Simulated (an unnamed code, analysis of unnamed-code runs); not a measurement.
## A hop of H in Zn3SbN3 (Cm), charge 0

How high is the barrier when H changes place in Zn3SbN3 (Cm)? The case: H transfer from N to N, charge 0, in a cell of 56 host atoms with 1 H put in.

Main program and level: unnamed code; plane-wave PAW DFT, PBEsol; nudged elastic band between two relaxed defect structures.

This is a report of a sequence of runs, with most program output left out.

## Step 1: The starting structure

The cell holds 57 atoms: 24 Zn, 8 Sb, 24 N and 1 H. Its edges and angles: a = 9.402 Å, b = 9.402 Å, c = 11.075 Å, α = 114.5°, β = 114.5°, γ = 88.1°. It derives from Zn3SbN3 (space group Cm). Nearest the centre at fractional (0.412, 0.412, 0.350): H57 at 0.51 Å, Sb4 at 1.37 Å, N33 at 1.54 Å, N20 at 1.54 Å, Zn3 at 2.46 Å, Zn2 at 2.46 Å, Zn31 at 2.65 Å, Zn16 at 2.65 Å.

As a file:

```xyz
57
Lattice="6.7597 -6.5343 0.0061 6.7597 6.5343 0.0061 -6.3964 0.0000 9.0407" Properties=species:S:1:pos:R:3 pbc="T T T"
Zn   -0.4041    0.0000    3.9840
Zn    1.6064   -1.4483    2.1727
Zn    1.6064    1.4483    2.1727
Sb    3.1510    0.0000    4.5261
N    -0.0531    1.7319    3.1623
N    -0.0531   -1.7319    3.1623
N     1.4415    0.0000    0.8548
Zn   -3.6023    0.0000    8.5043
Zn   -1.5918   -1.4483    6.6930
Zn   -1.5918    1.4483    6.6930
Sb   -0.0471    0.0000    9.0464
N    -3.2513    1.7319    7.6827
N    -3.2513   -1.7319    7.6827
N    -1.7566    0.0000    5.3751
Zn    2.9758    3.2672    3.9871
Zn    4.9862    1.8189    2.1758
Zn    4.9862    4.7155    2.1758
Sb    6.5309    3.2672    4.5292
N     3.3267    4.9991    3.1654
N     3.3267    1.5352    3.1654
N     4.8214    3.2672    0.8578
Zn   -0.2224    3.2672    8.5074
Zn    1.7880    1.8189    6.6961
Zn    1.7880    4.7155    6.6961
Sb    3.3327    3.2672    9.0495
N     0.1286    4.9991    7.6857
N     0.1286    1.5352    7.6857
N     1.6232    3.2672    5.3782
Zn    2.9758   -3.2672    3.9871
Zn    4.9862   -4.7155    2.1758
Zn    4.9862   -1.8189    2.1758
Sb    6.5309   -3.2672    4.5292
N     3.3267   -1.5352    3.1654
N     3.3267   -4.9991    3.1654
N     4.8214   -3.2672    0.8578
Zn   -0.2224   -3.2672    8.5074
Zn    1.7880   -4.7155    6.6961
Zn    1.7880   -1.8189    6.6961
Sb    3.3327   -3.2672    9.0495
N     0.1286   -1.5352    7.6857
N     0.1286   -4.9991    7.6857
N     1.6232   -3.2672    5.3782
Zn    6.3557    0.0000    3.9901
Zn    8.3661   -1.4483    2.1788
Zn    8.3661    1.4483    2.1788
Sb    9.9108    0.0000    4.5322
N     6.7066    1.7319    3.1684
N     6.7066   -1.7319    3.1684
N     8.2013    0.0000    0.8609
Zn    3.1575    0.0000    8.5105
Zn    5.1679   -1.4483    6.6992
Zn    5.1679    1.4483    6.6992
Sb    6.7126    0.0000    9.0526
N     3.5084    1.7319    7.6888
N     3.5084   -1.7319    7.6888
N     5.0031    0.0000    5.3812
H     3.3272   -0.5073    3.1698
```

The cell's shortest repeat is 9.4 Å.

## Step 2: Relaxation of the start point, charge 0

The ends come first: from an unrelaxed start the top is counted from too high an energy, and the barrier comes out too low. Small random displacements break the symmetry of the ideal sites, so that the defect can distort if it gains by it. The cell holds an odd number of electrons, so the run is spin-polarised with the moment held at 1 μB.

Contents of q0_M1.start/input.yaml:

```yaml
crystal:
  lattice:
    - [6.75971426, -6.53433939, 0.00612541]
    - [6.75971426, 6.53433939, 0.00612541]
    - [-6.39637934, 0.0, 9.04065438]
  atoms:
    - { symbol: Zn, position: [0.17849326, 0.17849326, 0.44043488] }
    - { symbol: Zn, position: [0.34319894, 0.12155238, 0.24001245] }
    - { symbol: Zn, position: [0.12155238, 0.34319894, 0.24001245] }
    - { symbol: Sb, position: [0.46963901, 0.46963901, 0.50000293] }
    - { symbol: "N", position: [0.02893677, 0.29398648, 0.34957044] }
    - { symbol: "N", position: [0.29398648, 0.02893677, 0.34957044] }
    - { symbol: "N", position: [0.15126316, 0.15126316, 0.09434241] }
    - { symbol: Zn, position: [0.17849326, 0.17849326, 0.94043488] }
    - { symbol: Zn, position: [0.34319894, 0.12155238, 0.74001245] }
    - { symbol: Zn, position: [0.12155238, 0.34319894, 0.74001245] }
    - { symbol: Sb, position: [0.46963901, 0.46963901, 1.00000293] }
    - { symbol: "N", position: [0.02893677, 0.29398648, 0.84957044] }
    - { symbol: "N", position: [0.29398648, 0.02893677, 0.84957044] }
    - { symbol: "N", position: [0.15126316, 0.15126316, 0.59434241] }
    - { symbol: Zn, position: [0.17849326, 0.67849326, 0.44043488] }
    - { symbol: Zn, position: [0.34319894, 0.62155238, 0.24001245] }
    - { symbol: Zn, position: [0.12155238, 0.84319894, 0.24001245] }
    - { symbol: Sb, position: [0.46963901, 0.96963901, 0.50000293] }
    - { symbol: "N", position: [0.02893677, 0.79398648, 0.34957044] }
    - { symbol: "N", position: [0.29398648, 0.52893677, 0.34957044] }
    - { symbol: "N", position: [0.15126316, 0.65126316, 0.09434241] }
    - { symbol: Zn, position: [0.17849326, 0.67849326, 0.94043488] }
    - { symbol: Zn, position: [0.34319894, 0.62155238, 0.74001245] }
    - { symbol: Zn, position: [0.12155238, 0.84319894, 0.74001245] }
    - { symbol: Sb, position: [0.46963901, 0.96963901, 1.00000293] }
    - { symbol: "N", position: [0.02893677, 0.79398648, 0.84957044] }
    - { symbol: "N", position: [0.29398648, 0.52893677, 0.84957044] }
    - { symbol: "N", position: [0.15126316, 0.65126316, 0.59434241] }
    - { symbol: Zn, position: [0.67849326, 0.17849326, 0.44043488] }
    - { symbol: Zn, position: [0.84319894, 0.12155238, 0.24001245] }
    - { symbol: Zn, position: [0.62155238, 0.34319894, 0.24001245] }
    - { symbol: Sb, position: [0.96963901, 0.46963901, 0.50000293] }
    - { symbol: "N", position: [0.52893677, 0.29398648, 0.34957044] }
    - { symbol: "N", position: [0.79398648, 0.02893677, 0.34957044] }
    - { symbol: "N", position: [0.65126316, 0.15126316, 0.09434241] }
    - { symbol: Zn, position: [0.67849326, 0.17849326, 0.94043488] }
    - { symbol: Zn, position: [0.84319894, 0.12155238, 0.74001245] }
    - { symbol: Zn, position: [0.62155238, 0.34319894, 0.74001245] }
    - { symbol: Sb, position: [0.96963901, 0.46963901, 1.00000293] }
    - { symbol: "N", position: [0.52893677, 0.29398648, 0.84957044] }
    - { symbol: "N", position: [0.79398648, 0.02893677, 0.84957044] }
    - { symbol: "N", position: [0.65126316, 0.15126316, 0.59434241] }
    - { symbol: Zn, position: [0.67849326, 0.67849326, 0.44043488] }
    - { symbol: Zn, position: [0.84319894, 0.62155238, 0.24001245] }
    - { symbol: Zn, position: [0.62155238, 0.84319894, 0.24001245] }
    - { symbol: Sb, position: [0.96963901, 0.96963901, 0.50000293] }
    - { symbol: "N", position: [0.52893677, 0.79398648, 0.34957044] }
    - { symbol: "N", position: [0.79398648, 0.52893677, 0.34957044] }
    - { symbol: "N", position: [0.65126316, 0.65126316, 0.09434241] }
    - { symbol: Zn, position: [0.67849326, 0.67849326, 0.94043488] }
    - { symbol: Zn, position: [0.84319894, 0.62155238, 0.74001245] }
    - { symbol: Zn, position: [0.62155238, 0.84319894, 0.74001245] }
    - { symbol: Sb, position: [0.96963901, 0.96963901, 1.00000293] }
    - { symbol: "N", position: [0.52893677, 0.79398648, 0.84957044] }
    - { symbol: "N", position: [0.79398648, 0.52893677, 0.84957044] }
    - { symbol: "N", position: [0.65126316, 0.65126316, 0.59434241] }
    - { symbol: H, position: [0.450541, 0.372911, 0.350058] }
basis:
  ecutwfc: 420
  xc_grid: 2
hamiltonian:
  xc: pbesol
kpoints:
  mp_grid: { grid: [1, 1, 1], shift: [0.25, 0.25, 0.25] }
magnetization:
  spin_polarized: true
  initial_magnetization: 1
  spin_locking: { lock_magnetization: hard }
scf:
  occupations: { method: fixed }
  max_iter: 120
output:
  forces: true
relax:
  f_tol: 0.02
  max_steps: 70
  random_displacement: { amplitude: 0.03, seed: 5155 }
```

Run with:

```bash
$ dft run input.yaml --threads 32 --pin off --max-ram 84787MiB --backend cuda --events-out ev --progress --plain --runs-dir out --max-vram 78GiB
```

The job ended after 9.1 s (1 × NVIDIA GB200 with 32 threads of Arm Neoverse V2, shared host; peak memory 1.4 GiB).

The steps of the relaxation:

```
step  energy less that of the first step (eV)  largest force component (eV/Å)
   1                                   0.0000                          9.9486
   2                                  -2.2689                          2.8151
   3                                  -2.6241                          1.6775
   4                                  -2.9660                          0.7606
   5                                  -3.0433                          0.5087
   6                                  -3.0976                          0.2429
   7                                  -3.1117                          0.2622
   8                                  -3.1198                          1.6866
   9                                  -3.1998                          0.1963
  10                                  -2.9997                          0.8560
  11                                  -3.2088                          0.0386
  12                                  -3.2094                          0.0205
  13                                  -3.2096                          0.0101
```

Relaxation step 10 was tried and not accepted.

The atoms that moved most (Å, from the sites as typed, ahead of the random displacement, the mean shift of all atoms taken out):

```
atom      dx      dy      dz  length
 N33   0.045  -0.204  -0.472   0.516
 Sb4  -0.173   0.274   0.359   0.484
 H57   0.130  -0.252  -0.173   0.332
Zn31   0.194  -0.151  -0.183   0.306
 N35   0.103  -0.159  -0.107   0.217
 Zn2  -0.091  -0.085  -0.122   0.174
Zn43  -0.133  -0.002   0.009   0.133
Zn36   0.074  -0.011  -0.101   0.126
```

Neighbours of H57 at the end:

```
atom  distance (Å)
 N33         1.030
 Sb4         2.205
 Zn2         2.294
 N20         2.332
Zn31         2.333
Zn29         2.635
 N56         2.958
 Zn3         2.969
```

Among the bonds that opened: N33–Sb4 2.06 to 3.00 Å.

Numbers from this step:

- free energy: -139101.0607 eV
- total moment: 1 μB
- integral of the absolute spin density: 1.081 μB
- spin contamination: 0.001813
- r.m.s. move of the farther half of the atoms: 0.05283 Å
- largest move from the ideal geometry of this structure, a common shift of the far atoms taken out: 0.5291 Å

The relaxation gained 3.210 eV and ended with a largest force component of 0.010 eV/Å.

## Step 3: Relaxation of the end point, charge 0

The end point is relaxed in the same cell and settings, so that the two energies compare. Atoms more than 3.2 Å from the middle of the hop start where the first relaxation left them, the nearer ones on or close to their ideal places, with small random displacements.

Contents of q0_M1.end/input.yaml:

```yaml
crystal:
  lattice:
    - [6.75971426, -6.53433939, 0.00612541]
    - [6.75971426, 6.53433939, 0.00612541]
    - [-6.39637934, 0.0, 9.04065438]
  atoms:
    - { symbol: Zn, position: [0.18045682, 0.17699116, 0.43983003] }
    - { symbol: Zn, position: [0.34319894, 0.12155238, 0.24001245] }
    - { symbol: Zn, position: [0.12155238, 0.34319894, 0.24001245] }
    - { symbol: Sb, position: [0.46963901, 0.46963901, 0.50000293] }
    - { symbol: "N", position: [0.02895348, 0.2939855, 0.35331128] }
    - { symbol: "N", position: [0.29249107, 0.0239624, 0.34707579] }
    - { symbol: "N", position: [0.15126316, 0.15126316, 0.09434241] }
    - { symbol: Zn, position: [0.17962447, 0.17904639, 0.94096179] }
    - { symbol: Zn, position: [0.34145526, 0.12069687, 0.73954236] }
    - { symbol: Zn, position: [0.12313362, 0.34407738, 0.74137406] }
    - { symbol: Sb, position: [0.47134336, 0.46926984, 0.9996039] }
    - { symbol: "N", position: [0.02941717, 0.2938898, 0.84984937] }
    - { symbol: "N", position: [0.29568689, 0.0293961, 0.85151529] }
    - { symbol: "N", position: [0.15259924, 0.15377676, 0.59448776] }
    - { symbol: Zn, position: [0.17196597, 0.68071559, 0.44229554] }
    - { symbol: Zn, position: [0.34319894, 0.62155238, 0.24001245] }
    - { symbol: Zn, position: [0.11967417, 0.84010324, 0.24151831] }
    - { symbol: Sb, position: [0.47242404, 0.97146387, 0.50074334] }
    - { symbol: "N", position: [0.02519644, 0.79598156, 0.35185603] }
    - { symbol: "N", position: [0.29398648, 0.52893677, 0.34957044] }
    - { symbol: "N", position: [0.15280235, 0.6493824, 0.09841648] }
    - { symbol: Zn, position: [0.17916768, 0.67895253, 0.94548658] }
    - { symbol: Zn, position: [0.34156939, 0.6227624, 0.74143952] }
    - { symbol: Zn, position: [0.12256855, 0.8451364, 0.7461559] }
    - { symbol: Sb, position: [0.47559529, 0.97159333, 1.00143094] }
    - { symbol: "N", position: [0.02858724, 0.79265188, 0.85335892] }
    - { symbol: "N", position: [0.29346854, 0.53067617, 0.85278862] }
    - { symbol: "N", position: [0.14652991, 0.65565514, 0.5971853] }
    - { symbol: Zn, position: [0.67082527, 0.18182495, 0.4324495] }
    - { symbol: Zn, position: [0.84741152, 0.11413141, 0.23746494] }
    - { symbol: Zn, position: [0.62155238, 0.34319894, 0.24001245] }
    - { symbol: Sb, position: [0.96842231, 0.46990054, 0.50289809] }
    - { symbol: "N", position: [0.52893677, 0.29398648, 0.34957044] }
    - { symbol: "N", position: [0.79150417, 0.02821288, 0.34812944] }
    - { symbol: "N", position: [0.66549057, 0.13950928, 0.08168105] }
    - { symbol: Zn, position: [0.67959553, 0.17633819, 0.92845778] }
    - { symbol: Zn, position: [0.84594931, 0.11816285, 0.73070168] }
    - { symbol: Zn, position: [0.62413164, 0.3394451, 0.73782524] }
    - { symbol: Sb, position: [0.96945822, 0.46674145, 1.00116746] }
    - { symbol: "N", position: [0.52635674, 0.29317134, 0.84505214] }
    - { symbol: "N", position: [0.79646666, 0.02641862, 0.8408815] }
    - { symbol: "N", position: [0.65321681, 0.153145, 0.58835083] }
    - { symbol: Zn, position: [0.67849326, 0.67849326, 0.44043488] }
    - { symbol: Zn, position: [0.84011387, 0.62510579, 0.24320368] }
    - { symbol: Zn, position: [0.6205443, 0.84147651, 0.24150018] }
    - { symbol: Sb, position: [0.96803068, 0.97478926, 0.50233471] }
    - { symbol: "N", position: [0.52854473, 0.79004455, 0.35160086] }
    - { symbol: "N", position: [0.79284782, 0.52906815, 0.35170546] }
    - { symbol: "N", position: [0.65224969, 0.65263346, 0.0945808] }
    - { symbol: Zn, position: [0.6790026, 0.67889821, 0.94082668] }
    - { symbol: Zn, position: [0.84302156, 0.62081148, 0.74257472] }
    - { symbol: Zn, position: [0.62306742, 0.84804465, 0.7432022] }
    - { symbol: Sb, position: [0.96663208, 0.97162438, 0.99867777] }
    - { symbol: "N", position: [0.53061268, 0.79551119, 0.85096013] }
    - { symbol: "N", position: [0.79391269, 0.52700646, 0.85145909] }
    - { symbol: "N", position: [0.65126316, 0.65126316, 0.59434241] }
    - { symbol: H, position: [0.372911, 0.450541, 0.350058] }
basis:
  ecutwfc: 420
  xc_grid: 2
hamiltonian:
  xc: pbesol
kpoints:
  mp_grid: { grid: [1, 1, 1], shift: [0.25, 0.25, 0.25] }
magnetization:
  spin_polarized: true
  initial_magnetization: 1
  spin_locking: { lock_magnetization: hard }
scf:
  occupations: { method: fixed }
  max_iter: 120
output:
  forces: true
relax:
  f_tol: 0.02
  max_steps: 70
  random_displacement: { amplitude: 0.01, seed: 5155 }
```

The job ended after 13 s (1 × NVIDIA GB200 with 32 threads; peak memory 1.3 GiB).

Step by step:

```
step  energy less that of the first step (eV)  largest force component (eV/Å)
   1                                   0.0000                         10.9917
   2                                  -2.4493                          3.0627
   3                                  -2.9441                          1.6790
   4                                  -3.2723                          0.8719
   5                                  -3.3980                          0.4021
   6                                  -3.4993                          0.3650
   7                                  -3.5228                          1.0446
   8                                  -3.5714                          0.2928
   9                                  -3.6061                          0.2294
  10                                  -3.6162                          0.1690
  11                                  -3.6271                          0.2445
  12                                  -3.6816                          0.3011
  13                                  -3.6754                          1.1575
  14                                  -3.7132                          0.1670
  15                                  -3.7316                          0.1394
  16                                  -3.7307                          0.1451
  17                                  -3.7367                          0.0455
  18                                  -3.7369                          0.0240
  19                                  -3.7373                          0.0031
```

Relaxation steps 13, 16 were tried and not accepted.

The atoms that moved most (Å, from the sites as typed, ahead of the random displacement, the mean shift of all atoms taken out):

```
atom      dx      dy      dz  length
 H57   0.522   0.607  -0.573   0.984
Zn16   0.594   0.240  -0.295   0.706
 N20  -0.211  -0.080   0.084   0.241
 N35  -0.124   0.149   0.136   0.237
 N21   0.065   0.140  -0.099   0.183
 Sb4  -0.080  -0.110   0.119   0.181
Zn36  -0.086  -0.005   0.145   0.169
 Zn3  -0.157  -0.036  -0.023   0.163
```

Neighbours of H57 at the end:

```
atom  distance (Å)
 N20         1.039
Zn16         2.099
 Zn3         2.459
 Sb4         2.510
Zn15         2.678
 N33         2.789
Zn43         3.014
 N47         3.065
 N21         3.069
```

Numbers from this step:

| Property | Result |
| --- | --- |
| free energy | -139101.2609 eV |
| total moment | 1 μB |
| integral of the absolute spin density | 1.066 μB |
| spin contamination | 9.07e-4 |
| r.m.s. move of the farther half of the atoms | 0.05149 Å |
| largest move from the ideal geometry of this structure, a common shift of the far atoms taken out | 1.006 Å |

The relaxation gained 3.737 eV and ended with a largest force component of 0.0031 eV/Å. The end lies 0.200 eV below the start.

(Continued in part 2 of 3.)

[Logs are printed without paths, hosts, clocks, repeated set-up lines and the standing remarks that a program may print on its own settings, such as how far it seeks lower states.]

[Hosts, paths, dates, database ids (printed as entryN), source tags and the programs' standing remarks are cut or masked in the printed files.]
